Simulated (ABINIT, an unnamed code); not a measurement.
# BaS (Fm-3m): G0W0 on several meshes in ABINIT, part 2 of 2

Aim: the GW shift of BaS (Fm-3m) against the k mesh.

ABINIT 10.8.3.22 (patched build); LDA and many-body steps on it, plane waves. Known limits of the many-body steps: not at the basis limit; no spin-orbit coupling; coarse k mesh.

So far. Step 4 (4×4×4): The gap on the mesh goes from 1.95 eV to 3.39 eV, a correction of +1.44 eV. Step 5 (Empty states on the mesh, 2×2×2 mesh, 55 bands): On this mesh the gap is 1.948 eV.

### 6. Screening, 2×2×2 mesh, 51 bands, screening to 114.3 eV

This step: RPA screening on LDA, plane waves, norm-conserving pseudopotentials.

The input, run.abi:

```
acell 3*1.0 Angstrom
rprim 
  0.000000000000 3.193750000000 3.193750000000
  3.193750000000 0.000000000000 3.193750000000
  3.193750000000 3.193750000000 0.000000000000
ntypat 2
znucl 56 16
natom 2
typat 1 2
xred 
  0.000000000000 0.000000000000 0.000000000000
  0.500000000000 0.500000000000 0.500000000000
pp_dirpath "pseudos"
pseudos "Ba.upf, S.upf"
ecut 21
ngkpt 2 2 2
nshiftk 1
shiftk 0 0 0
kptopt 1
chksymbreak 0
istwfk *1
occopt 1
irdwfk 1
optdriver 3
nband 51
ecuteps 4.2
inclvkb 2
awtr 1
symchi 1
indata_prefix "in"
outdata_prefix "out"
tmpdata_prefix "tmp"
```

Command:

```
$ abinit run.abi > log
```

Numbers of over 12 decimals in the logs are rounded to 6 here.

Log:

```text
.Version 10.8.3.22 of ABINIT. v10.8.2 released Aug 2026.

 Symmetries : space group Fm -3 m (#225); Bravais cF (face-center cubic)
[... echo of the input left out ...]
== DATASET  1 ==================================================================
-   mpi_nproc: 1, omp_nthreads: -1 (-1 if OMP is not activated)

--- !DatasetInfo
iteration_state: {dtset: 1, }
dimensions: {natom: 2, nkpt: 3, mband: 51, nsppol: 1, nspinor: 1, nspden: 1, mpw: 2085, }
cutoff_energies: {ecut:  21.0, pawecutdg:  -1.0, }
electrons: {nelect:   1.60000000E+01, charge:   0.00000000E+00, occopt:   1.00000000E+00, tsmear:   1.00000000E-02, }

 SCREENING: Calculation of the susceptibility and dielectric matrices

 Based on a program developped by R.W. Godby, V. Olevano, G. Onida, and L. Reining.
 Incorporated in ABINIT by V. Olevano, G.-M. Rignanese, and M. Torrent.
.Using double precision arithmetic ; gwpc =  8

[... cell and pseudopotentials left out ...]
--------------------------------------------------------------------------------

 ==== K-mesh for the wavefunctions ====
 Number of points in the irreducible wedge :     3
[... list of points left out ...]
 Together with 48 symmetry operations and time-reversal symmetry
 yields     8 points in the full Brillouin Zone.

 ==== Q-mesh for the screening function ====
 Number of points in the irreducible wedge :     3
[... list of points left out ...]
 Together with 48 symmetry operations and time-reversal symmetry
 yields     8 points in the full Brillouin Zone.

 setmesh: FFT mesh size selected  =    25x   25x   25
          total number of points  =        15625

 vcoul_init : cutoff-mode = AUXILIARY_FUNCTION
 q-points for optical limit:   1
     1)      0.000010    0.000020    0.000030

- screening: taking advantage of time-reversal symmetry
- Maximum band index for partially occupied states nbvw = 8
- Remaining bands to be divided among processors   nbcw = 43
- Number of bands treated by each node ~43

 Number of electrons calculated from density =   16.0000; Expected =   16.0000
 average of density, n =  0.036391
 r_s =    1.8720
 omega_plasma =   18.4014 [eV]

 calculating chi0 at frequencies [eV] :
  1    0.000000E+00    0.000000E+00
  2    0.000000E+00    1.840140E+01

--------------------------------------------------------------------------------
  q-point number  1        q = ( 0.000000, 0.000000, 0.000000) [r.l.u.]
--------------------------------------------------------------------------------
[... chi0 elements left out ...]
 For q-point:  0.000010 0.000020 0.000030
  dielectric constant =   8.7347
  dielectric constant without local fields =  10.3153

  Average fulfillment of the sum rule on Im[epsilon] for q-point    1 :     67.38  [%]
[... wings left out ...]
  q-point number  2        q = ( 0.500000, 0.000000, 0.000000) [r.l.u.]
--------------------------------------------------------------------------------
[... chi0 elements left out ...]
  Average fulfillment of the sum rule on Im[epsilon] for q-point    2 :     79.04  [%]

 [... 1 further q-points ...]
```

This step gave:

| Property | Result |
| --- | --- |
| ε∞ with local fields, on this mesh, along the program's q direction | 8.735 |
| the same without local fields | 10.32 |
| plasma frequency | 18.40 eV |
| plane waves in the screening matrix | 169 |

### 7. 2×2×2

This step: G0W0 on LDA, plane waves, norm-conserving pseudopotentials.

Changes to run.abi since step 6:

```diff
@@ -23,8 +23,17 @@
 irdwfk 1
-optdriver 3
+optdriver 4
 nband 51
+gwcalctyp 0
+ecutsigx 21
+symsigma 1
+nkptgw 2
+kptgw 
+  0.0000000000 0.0000000000 0.0000000000
+  0.5000000000 0.5000000000 0.0000000000
+bdgw 
+  6 12
+  7 10
 ecuteps 4.2
-inclvkb 2
-awtr 1
-symchi 1
+irdscr 1
+ppmodel 1
 indata_prefix "in"
```

Command:

```
$ abinit run.abi > log
```

Log:

```text
.Version 10.8.3.22 of ABINIT. v10.8.2 released Aug 2026.

 Symmetries : space group Fm -3 m (#225); Bravais cF (face-center cubic)
[... echo of the input left out ...]
== DATASET  1 ==================================================================
-   mpi_nproc: 1, omp_nthreads: -1 (-1 if OMP is not activated)

--- !DatasetInfo
iteration_state: {dtset: 1, }
dimensions: {natom: 2, nkpt: 3, mband: 51, nsppol: 1, nspinor: 1, nspden: 1, mpw: 2085, }
cutoff_energies: {ecut:  21.0, pawecutdg:  -1.0, }
electrons: {nelect:   1.60000000E+01, charge:   0.00000000E+00, occopt:   1.00000000E+00, tsmear:   1.00000000E-02, }

 SIGMA: Calculation of the GW corrections

 Based on a program developped by R.W. Godby, V. Olevano, G. Onida, and L. Reining.
 Incorporated in ABINIT by V. Olevano, G.-M. Rignanese, and M. Torrent.
.Using double precision arithmetic ; gwpc =  8

[... cell and pseudopotentials left out ...]
--------------------------------------------------------------------------------

 ==== K-mesh for the wavefunctions ====
 Number of points in the irreducible wedge :     3
[... list of points left out ...]
 Together with 48 symmetry operations and time-reversal symmetry
 yields     8 points in the full Brillouin Zone.

 ==== Q-mesh for screening function ====
 Number of points in the irreducible wedge :     3
[... list of points left out ...]
 Together with 48 symmetry operations and time-reversal symmetry
 yields     8 points in the full Brillouin Zone.

 vcoul_init : cutoff-mode = AUXILIARY_FUNCTION
 q-points for optical limit:   1
     1)      0.000010    0.000020    0.000030
 setmesh: FFT mesh size selected  =    36x   36x   36
          total number of points  =        46656

 Number of electrons calculated from density =   16.0000; Expected =   16.0000
[...]
number of omega for Sigma on real axis              0
 max omega for Sigma on real axis  [eV]           0.00
 zcut for avoiding poles [eV]                     0.10

 EPSILON^-1 parameters (SCR file):
 dimension of the eps^-1 matrix on file            169
 dimension of the eps^-1 matrix used               169
 number of plane-waves for wavefunctions          2085
 number of bands                                    51
 number of q-points in IBZ                           3
 number of frequencies                               2
 number of real frequencies                          1
 number of imag frequencies                          1

 matrix elements of self-energy operator (all in [eV])

 Perturbative Calculation

--- !SelfEnergy_ee
iteration_state: {dtset: 1, }
kpoint     : [   0.000,    0.000,    0.000, ]
spin       : 1
KS_gap     :    3.322
QP_gap     :    4.501
Delta_QP_KS:    1.178
data: !SigmaeeData |
     Band     E0 <VxcDFT>   SigX SigC(E0)      Z dSigC/dE  Sig(E)    E-E0       E
        6   3.496 -12.571 -15.506   2.562   0.764  -0.309 -12.856  -0.285   3.212
        7   3.496 -12.571 -15.506   2.562   0.764  -0.309 -12.856  -0.285   3.212
        8   3.496 -12.571 -15.506   2.562   0.764  -0.309 -12.856  -0.285   3.212
[...]
--- !SelfEnergy_ee
iteration_state: {dtset: 1, }
kpoint     : [   0.500,    0.500,    0.000, ]
spin       : 1
KS_gap     :    2.079
QP_gap     :    3.260
Delta_QP_KS:    1.181
data: !SigmaeeData |
     Band     E0 <VxcDFT>   SigX SigC(E0)      Z dSigC/dE  Sig(E)    E-E0       E
[...]
9   5.444  -8.244  -3.823  -3.327   0.822  -0.217  -7.345   0.899   6.343
       10   9.358 -10.010  -4.736  -3.770   0.815  -0.226  -8.784   1.226  10.584

== END DATASET(S) ==============================================================
================================================================================

 -outvars: echo values of variables after computation  --------
           etotal      0.0000000000E+00
            nband          51
             nkpt           3
          spgroup         225
 [... the other variables as echoed above ...]

 Calculation completed.
```

Numbers from this step:

| Item | Value |
| --- | --- |
| G0W0 gap on the points computed | 3.131 eV |
| starting gap on the mesh | 1.948 eV |
| k of the valence top | 0, 0, 0 |
| k of the conduction bottom | 0.5, 0.5, 0 |
| Z at the valence top | 0.764 |
| Z at the conduction bottom | 0.822 |
| least direct G0W0 gap on the computed points | 3.259 eV |

Against G0W0 in ABINIT (4×4×4 mesh, 51 bands, screening to 114.3 eV, Godby-Needs plasmon pole), the gap moves by −0.262 eV.

### 8. The runs together

| run | mesh | bands | screening cutoff (eV) | DFT gap (eV) | gap on the mesh (eV) | direct (eV) | ε∞ used |
| --- | --- | --- | --- | --- | --- | --- | --- |
| 4×4×4 | 4×4×4 | 51 | 114.3 | 1.948 | 3.393 | 3.539 | 5.11 |
| 2×2×2 | 2×2×2 | 51 | 114.3 | 1.948 | 3.131 | 3.259 | 8.73 |

### 9. What came out

| Quantity | Value |
| --- | --- |
| 4×4×4 | 3.393 eV |
| 2×2×2 | 3.131 eV |
| known limits | not at the basis limit; no spin-orbit coupling; coarse k mesh |

What this shows: 2×2×2: −0.262 eV against 4×4×4. Bands and cutoff are finite, so the gap is not at the basis limit. The miss can reach some tenths of an eV and take either sign; the mesh is an error of its own. In the G0W0 runs levels were corrected at 2 k points alone, so a gap called «on the mesh» is the least over those, and an edge elsewhere would be missed. The many-body steps are scalar-relativistic: spin-orbit coupling is not in them.

[Paths, hosts, dates, memory and timing lines, banners, echoed tables and standing remarks are left out of the program output.]

[Logs are printed without paths, hosts, clocks, repeated set-up lines and the standing remarks that a program may print on its own settings, such as how far it seeks lower states.]

[Runs of the session that timed out or met a known fault of the program may be left out.]

[Hosts, paths, dates, database ids (printed as entryN), source tags and the programs' standing remarks are cut or masked in the printed files.]

[G0W0 gaps are taken among the corrected bands and points alone; a level outside them can change the order at an edge.]

[Where the unnamed code stands beside ABINIT at settings called matched, ABINIT's density can come from a denser mesh and the files from another edition; pairs whose starting gaps differed by over 0.03 eV were left out, so agreement reads better than it is.]
